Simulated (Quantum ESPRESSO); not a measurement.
**Fixed-spin-moment curve of CrAgS2**

Aim: the energy of CrAgS2 as a function of the total spin moment of its primitive cell.

Program: Quantum ESPRESSO 7.5. Level of theory: LDA with U = 2.1 eV on Cr d (ortho-atomic projectors); plane waves with GBRV 1.5 LDA potentials, no spin-orbit coupling. Results are calculated unless marked as measured.

The database entry behind the starting cell differs from later determinations by our own check (c about 0.3 % short), so it need not match the best structure at ambient conditions.

### 1. Starting point

It takes space group R3m (No. 160, trigonal). The conventional cell has a = 3.497 Å, b = 3.497 Å, c = 20.481 Å, α = 90.00°, β = 90.00°, γ = 120.00°. Nearest to Cr lie 6 S at 2.39 to 2.45 Å. Nearest to Ag lie 4 S at 2.36 to 2.71 Å. Nearest to S lie 1 Ag at 2.36 Å and 3 Cr at 2.39 Å. S has 3 Cr at 2.45 Å and 3 Ag at 2.71 Å nearest. Farther neighbours and most contacts between anions are not listed.

The cell comes from the Crystallography Open Database.

### 2. No moment imposed

The input, pw.in:

```
&CONTROL
  calculation = 'scf'
  prefix = 'pwscf'
  outdir = './tmp'
  pseudo_dir = './pseudo'
  disk_io = 'nowf'
/
&SYSTEM
  ibrav = 0
  nat = 4
  ntyp = 3
  ecutwfc = 40
  ecutrho = 280
  nbnd = 33
  occupations = 'smearing'
  smearing = 'fd'
  degauss = 0.00734986
  nspin = 2
  starting_magnetization(1) = 0.2143
  starting_magnetization(2) = 0
  starting_magnetization(3) = 0
/
&ELECTRONS
  conv_thr = 8d-09
  electron_maxstep = 150
  mixing_beta = 0.3
/
ATOMIC_SPECIES
Cr     51.9961 cr_lda_v1.5.uspp.F.UPF
Ag    107.8682 ag_lda_v1.4.uspp.F.UPF
S      32.0600 s_lda_v1.4.uspp.F.UPF
CELL_PARAMETERS bohr
   3.3045640741    1.9078909577   12.9011602528
  -3.3045640741    1.9078909577   12.9011602528
   0.0000000000   -3.8157819156   12.9011602528
ATOMIC_POSITIONS crystal
Cr      0.0000000000    0.0000000000    0.0000000000
Ag      0.1560000000    0.1560000000    0.1560000000
S       0.2713000000    0.2713000000    0.2713000000
S       0.7341000000    0.7341000000    0.7341000000
K_POINTS automatic
8 8 8 0 0 0
HUBBARD {ortho-atomic}
U Cr-3d 2.1000
```

Command:

```sh
OMP_NUM_THREADS=1 mpirun -n 2 pw.x -nk 2 -in pw.in > pw.out
```

The program printed:

```text
Program PWSCF v.7.5 starts

     Message from routine setup:
     using ibrav=0 with symmetry is DISCOURAGED, use correct ibrav instead

     K-points division:     npool     =       2
     Subspace diagonalization in iterative solution of the eigenvalue problem:

     G-vector sticks info
     --------------------
     sticks:   dense  smooth     PW     G-vecs:    dense   smooth      PW
     Sum        1917    1101    361                38649    16617    3215

     Using Slab Decomposition

     bravais-lattice index     =            0
     lattice parameter (alat)  =      13.4536  a.u.
     unit-cell volume          =     488.0314 (a.u.)^3
     number of atoms/cell      =            4
     number of atomic types    =            3
     number of electrons       =        45.00
     number of Kohn-Sham states=           33
     kinetic-energy cutoff     =      40.0000  Ry
     charge density cutoff     =     280.0000  Ry
     scf convergence threshold =      8.0E-09
     mixing beta               =       0.3000
     number of iterations used =            8  plain     mixing
     Exchange-correlation=  SLA  PZ   NOGX NOGC
                           (   1   1   0   0   0   0   0)
     Hubbard projectors: ortho-atomic
     Hubbard parameters of DFT+U (Dudarev formulation) in eV:
     U(Cr-3d) =  2.1000

     Internal variables: lda_plus_u =T, lda_plus_u_kind = 0

     Internal variables: orbital_resolved =F, hub_pot_fix =F, apply_U = F

     celldm(1)=  13.453629  celldm(2)=   0.000000  celldm(3)=   0.000000
     celldm(4)=   0.000000  celldm(5)=   0.000000  celldm(6)=   0.000000

     crystal axes: (cart. coord. in units of alat)
               a(1) = (   0.245626   0.141812   0.958935 )
               a(2) = (  -0.245626   0.141812   0.958935 )
               a(3) = (   0.000000  -0.283625   0.958935 )

     reciprocal axes: (cart. coord. in units 2 pi/alat)
               b(1) = (  2.035613  1.175262  0.347608 )
               b(2) = ( -2.035613  1.175262  0.347608 )
               b(3) = (  0.000000 -2.350524  0.347608 )

     PseudoPot. # 1 for Cr read from file:
     cr_lda_v1.5.uspp.F.UPF
     Pseudo is Ultrasoft + core correction, Zval = 14.0
     Generated by new atomic code, or converted to UPF format
     Using radial grid of  857 points,  6 beta functions with:
                l(1) =   0
                l(2) =   0
                l(3) =   1
                l(4) =   1
                l(5) =   2
                l(6) =   2
     Q(r) pseudized with  8 coefficients,  rinner =    0.950   0.950   0.950
                                                       0.950   0.950

     PseudoPot. # 2 for Ag read from file:
     ag_lda_v1.4.uspp.F.UPF
     Pseudo is Ultrasoft + core correction, Zval = 19.0
     Generated by new atomic code, or converted to UPF format
     Using radial grid of  887 points,  6 beta functions with:
                l(1) =   0
                l(2) =   0
                l(3) =   1
                l(4) =   1
                l(5) =   2
                l(6) =   2
     Q(r) pseudized with  6 coefficients,  rinner =    1.300   1.300   1.300
                                                       1.300   1.300

     PseudoPot. # 3 for S  read from file:
     s_lda_v1.4.uspp.F.UPF
     Pseudo is Ultrasoft + core correction, Zval =  6.0
     Generated by new atomic code, or converted to UPF format
     Using radial grid of  907 points,  6 beta functions with:
                l(1) =   0
                l(2) =   0
                l(3) =   1
                l(4) =   1
                l(5) =   2
                l(6) =   2
     Q(r) pseudized with  8 coefficients,  rinner =    1.300   1.300   1.300
                                                       1.300   1.300

     atomic species   valence    mass     pseudopotential
     Cr               14.00    51.99610     Cr( 1.00)
     Ag               19.00   107.86820     Ag( 1.00)
     S                 6.00    32.06000     S ( 1.00)

     Starting magnetic structure
     atomic species   magnetization
     Cr              0.214
     Ag              0.000
     S               0.000

      6 Sym. Ops. (no inversion) found

   Cartesian axes

     site n.     atom                  positions (alat units)
         1        Cr     tau(   1) = (   0.0000000   0.0000000   0.0000000  )
         2        Ag     tau(   2) = (  -0.0000000  -0.0000000   0.4487817  )
         3        S      tau(   3) = (   0.0000000  -0.0000000   0.7804775  )
         4        S      tau(   4) = (   0.0000000  -0.0000000   2.1118633  )

     number of k points=    65  Fermi-Dirac smearing, width (Ry)=  0.0073
                       cart. coord. in units 2pi/alat
        k(    1) = (   0.0000000   0.0000000   0.0000000), wk =   0.0019531
        k(    2) = (   0.0000000  -0.2938155   0.0434510), wk =   0.0117188
        k(    3) = (   0.0000000  -0.5876309   0.0869019), wk =   0.0117188
        k(    4) = (   0.0000000  -0.8814464   0.1303529), wk =   0.0117188
        k(    5) = (   0.0000000   1.1752619  -0.1738039), wk =   0.0058594
        [... 60 further k-points ...]

     Dense  grid:    38649 G-vectors     FFT dimensions: (  72,  72,  72)

     Smooth grid:    16617 G-vectors     FFT dimensions: (  60,  60,  60)

     Check: negative core charge=   -0.000003
     Generating pointlists ...
     new r_m :   0.1382 (alat units)  1.8597 (a.u.) for type    1
     new r_m :   0.1368 (alat units)  1.8408 (a.u.) for type    2
     new r_m :   0.1368 (alat units)  1.8408 (a.u.) for type    3

     Initial potential from superposition of free atoms

     starting charge      43.4999, renormalised to      45.0000

     negative rho (up, down):  3.959E-04 2.519E-04

     STARTING HUBBARD OCCUPATIONS:

     =================== HUBBARD OCCUPATIONS ===================
     ------------------------ ATOM    1 ------------------------
     Tr[ns(  1)] (up, down, total) =   3.40000  0.00000  3.40000
     Atomic magnetic moment for atom   1 =   3.40000
     [... lines left out ...]
     Number of occupied Hubbard levels =    3.4000

     Atomic wfc used for Hubbard projectors are orthogonalized

     Starting wfcs are   31 randomized atomic wfcs +    2 random wfcs

     Self-consistent Calculation

     iteration #  1     ecut=    40.00 Ry     beta= 0.30
     Davidson diagonalization with overlap
     ethr =  1.00E-02,  avg # of iterations =  5.4

     =================== HUBBARD OCCUPATIONS ===================
     ------------------------ ATOM    1 ------------------------
     Tr[ns(  1)] (up, down, total) =   4.81644  4.17527  8.99171
     Atomic magnetic moment for atom   1 =   0.64117
     [... lines left out ...]
     Number of occupied Hubbard levels =    8.9917

     negative rho (up, down):  8.259E-06 3.024E-05

     total energy              =    -494.31311472 Ry
     estimated scf accuracy    <      56.68840830 Ry

     total magnetization       =     0.58 Bohr mag/cell
     absolute magnetization    =     1.14 Bohr mag/cell

     iteration #  2     ecut=    40.00 Ry     beta= 0.30
     Davidson diagonalization with overlap
     ethr =  1.00E-02,  avg # of iterations =  4.4

     negative rho (up, down):  6.615E-05 8.413E-05

     total energy              =    -515.91606501 Ry
     estimated scf accuracy    <     102.28464116 Ry

     total magnetization       =     0.04 Bohr mag/cell
     absolute magnetization    =     0.11 Bohr mag/cell

     iteration #  3     ecut=    40.00 Ry     beta= 0.30
     Davidson diagonalization with overlap
     ethr =  1.00E-02,  avg # of iterations =  4.7

     negative rho (up, down):  1.090E-04 2.259E-04

     total energy              =    -519.56164895 Ry
     estimated scf accuracy    <      19.37336478 Ry

     total magnetization       =     0.05 Bohr mag/cell
     absolute magnetization    =     0.17 Bohr mag/cell

     [... further iterations left out ...]

     iteration # 15     ecut=    40.00 Ry     beta= 0.30
     Davidson diagonalization with overlap
     ethr =  1.53E-08,  avg # of iterations =  2.1

     negative rho (up, down):  0.000E+00 3.133E-03

     total energy              =    -519.39514934 Ry
     estimated scf accuracy    <       0.00000136 Ry

     total magnetization       =     3.00 Bohr mag/cell
     absolute magnetization    =     3.46 Bohr mag/cell

     iteration # 16     ecut=    40.00 Ry     beta= 0.30
     Davidson diagonalization with overlap
     ethr =  3.01E-09,  avg # of iterations =  3.3

     negative rho (up, down):  0.000E+00 3.136E-03

     total energy              =    -519.39514987 Ry
     estimated scf accuracy    <       0.00000016 Ry

     total magnetization       =     3.00 Bohr mag/cell
     absolute magnetization    =     3.46 Bohr mag/cell

     iteration # 17     ecut=    40.00 Ry     beta= 0.30
     Davidson diagonalization with overlap
     ethr =  3.53E-10,  avg # of iterations =  3.9

     negative rho (up, down):  0.000E+00 3.135E-03

     total energy              =    -519.39514997 Ry
     estimated scf accuracy    <       0.00000011 Ry

     total magnetization       =     3.00 Bohr mag/cell
     absolute magnetization    =     3.46 Bohr mag/cell

     iteration # 18     ecut=    40.00 Ry     beta= 0.30
     Davidson diagonalization with overlap
     ethr =  2.34E-10,  avg # of iterations =  1.5

     negative rho (up, down):  0.000E+00 3.135E-03

     Magnetic moment per site  (integrated on atomic sphere of radius R)
     atom   1 (R=0.138)  charge= 11.8610  magn=  2.8159
     atom   2 (R=0.137)  charge= 16.3927  magn= -0.0083
     atom   3 (R=0.137)  charge=  4.0106  magn= -0.0992
     atom   4 (R=0.137)  charge=  3.9810  magn= -0.0634

     End of self-consistent calculation

     =================== HUBBARD OCCUPATIONS ===================
     ------------------------ ATOM    1 ------------------------
     Tr[ns(  1)] (up, down, total) =   3.83391  0.62715  4.46106
     Atomic magnetic moment for atom   1 =   3.20675
     [... lines left out ...]
     Number of occupied Hubbard levels =    4.4611

     Number of k-points >= 100: set verbosity='high' to print the bands.

     the Fermi energy is    10.2272 ev

!    total energy              =    -519.39514999 Ry
     estimated scf accuracy    <          2.4E-09 Ry
     smearing contrib. (-TS)   =      -0.00015045 Ry
     internal energy E=F+TS    =    -519.39499954 Ry

     The total energy is F=E-TS. E is the sum of the following terms:
     one-electron contribution =    -284.38242093 Ry
     hartree contribution      =     158.34359455 Ry
     xc contribution           =     -67.72229514 Ry
     ewald contribution        =    -325.71938966 Ry
     Hubbard energy            =       0.08551164 Ry

     total magnetization       =     3.00 Bohr mag/cell
     absolute magnetization    =     3.46 Bohr mag/cell

     convergence has been achieved in  18 iterations

=------------------------------------------------------------------------------=
   JOB DONE.
=------------------------------------------------------------------------------=
```

Run time: 7.6 min. Hardware: 2 MPI ranks of Arm Neoverse V1, shared host; peak memory 0.48 GiB.

Spin moment in the atom's sphere by atom:

```csv
atom,spin moment in the atom's sphere (μB)
Cr1,2.82
Ag2,-0.01
S3,-0.10
S4,-0.06
```

Numbers from this step:

```
smearing term TS       : 0.002047 eV
magnetization          : 3.001 μB
absolute magnetization : 3.464 μB
final state            : ferromagnetic
```

### 3. Moment fixed at 0 μB

The two spin channels are filled to separate Fermi energies, so that the total moment meets the target. Half of the up one less the down one is the slope dE/dM.

pw.in, as its differences from that of step 2:

```diff
@@ -18,5 +18,6 @@
   nspin = 2
-  starting_magnetization(1) = 0.2143
+  starting_magnetization(1) = 0.0107
   starting_magnetization(2) = 0
   starting_magnetization(3) = 0
+  tot_magnetization = 0
 /
```

The program printed:

```text
     [... lines left out ...]
Program PWSCF v.7.5 starts
     [... lines left out ...]
     number of atoms/cell      =            4
     [... lines left out ...]
     number of electrons       =        45.00 (up:  22.50, down:  22.50)
     number of Kohn-Sham states=           33
     kinetic-energy cutoff     =      40.0000  Ry
     charge density cutoff     =     280.0000  Ry
     scf convergence threshold =      8.0E-09
     [... lines left out ...]
      6 Sym. Ops. (no inversion) found
     [... lines left out ...]
     number of k points=    65  Fermi-Dirac smearing, width (Ry)=  0.0073
     [... lines left out ...]
     iteration # 25     ecut=    40.00 Ry     beta= 0.30
     [... lines left out ...]
     Magnetic moment per site  (integrated on atomic sphere of radius R)
     atom   1 (R=0.138)  charge= 11.8473  magn= -0.0002
     atom   2 (R=0.137)  charge= 16.3864  magn=  0.0000
     atom   3 (R=0.137)  charge=  3.9773  magn=  0.0001
     atom   4 (R=0.137)  charge=  3.9475  magn=  0.0001
     [... lines left out ...]
     Tr[ns(  1)] (up, down, total) =   2.30370  2.30393  4.60763
     [... lines left out ...]
     the spin up/dw Fermi energies are    10.2157   10.2153 ev
!    total energy              =    -519.24682451 Ry
     estimated scf accuracy    <          5.2E-09 Ry
     smearing contrib. (-TS)   =      -0.01380490 Ry
     [... lines left out ...]
     total magnetization       =    -0.00 Bohr mag/cell
     absolute magnetization    =     0.00 Bohr mag/cell
     convergence has been achieved in  25 iterations
```

The job ended after 10 min (2 MPI ranks; peak memory 0.49 GiB).

Read from the output:

- magnetization: 0 μB
- absolute magnetization: 0 μB
- half the difference of the two Fermi energies: 0.2 meV
- largest moment: 0 μB

[end of part 1 of 2]

[Logs and program files are shortened in this print: banners, set-up blocks, solver, clock and traceback lines can be left out without a mark of their own.]

[Logs are printed without paths, hosts, clocks, repeated set-up lines and the standing remarks that a program may print on its own settings, such as how far it seeks lower states.]

[Hosts, paths, dates, database ids (printed as entryN), source tags and the programs' standing remarks are cut or masked in the printed files.]

[Where a cell is said to come from a database of computed structures, the database is the Materials Project.]
